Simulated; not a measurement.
# Direct or indirect: AgBr (Fm-3m)

```
CELL_PARAMETERS angstrom
0.00000 2.87015 2.87015
2.87015 0.00000 2.87015
2.87015 2.87015 0.00000
ATOMIC_POSITIONS crystal
Ag 0.00000 0.00000 0.00000
Br 0.50000 0.50000 0.50000
```

Method: PBE, independent particles, without spin-orbit coupling, line width 0.15 eV (Gaussian). The band structure gives a fundamental gap of 0.67 eV. The spectrum of vertical transitions near the edge:

```
E (eV)  Im ε, E ∥ xyz
  0.18           0.00
  0.36           0.00
  0.54           0.00
  0.72           0.00
  0.90           0.00
  1.08           0.00
  1.26           0.00
  1.44           0.00
  1.62           0.00
  1.80           0.00
  1.98           0.00
  2.16           0.00
  2.34           0.01
  2.52           0.24
  2.70           1.22
  2.88           1.99
  3.06           2.42
  3.24           2.76
  3.42           3.06
  3.60           3.54
  3.78           5.21
```

**Question.** Is the gap direct or indirect, and about where do vertical transitions set in?

**Answer.** Indirect, by the band path, whose least direct gap is 2.61 eV. The curves fit this: they stay near zero above 0.67 eV and rise only from about 2.6 eV, though a forbidden direct transition would look alike. Lines are broadened by 0.15 eV, which spreads the edge, and phonons, which would give weak absorption from the fundamental gap up, are left out.

Run times and hardware (PBE, AgBr, 2 atoms, k-mesh 7×7×7, cutoff 420 eV), all on 4 threads of Arm Neoverse V1, shared host:

| run | dense mesh | wall time |
| --- | --- | --- |
| SCF and bands | – | 0.79 s |
| SCF and optical response | 10×10×10 | 7.9 s |

[Logs are printed without paths, hosts, clocks, repeated set-up lines and the standing remarks that a program may print on its own settings, such as how far it seeks lower states.]
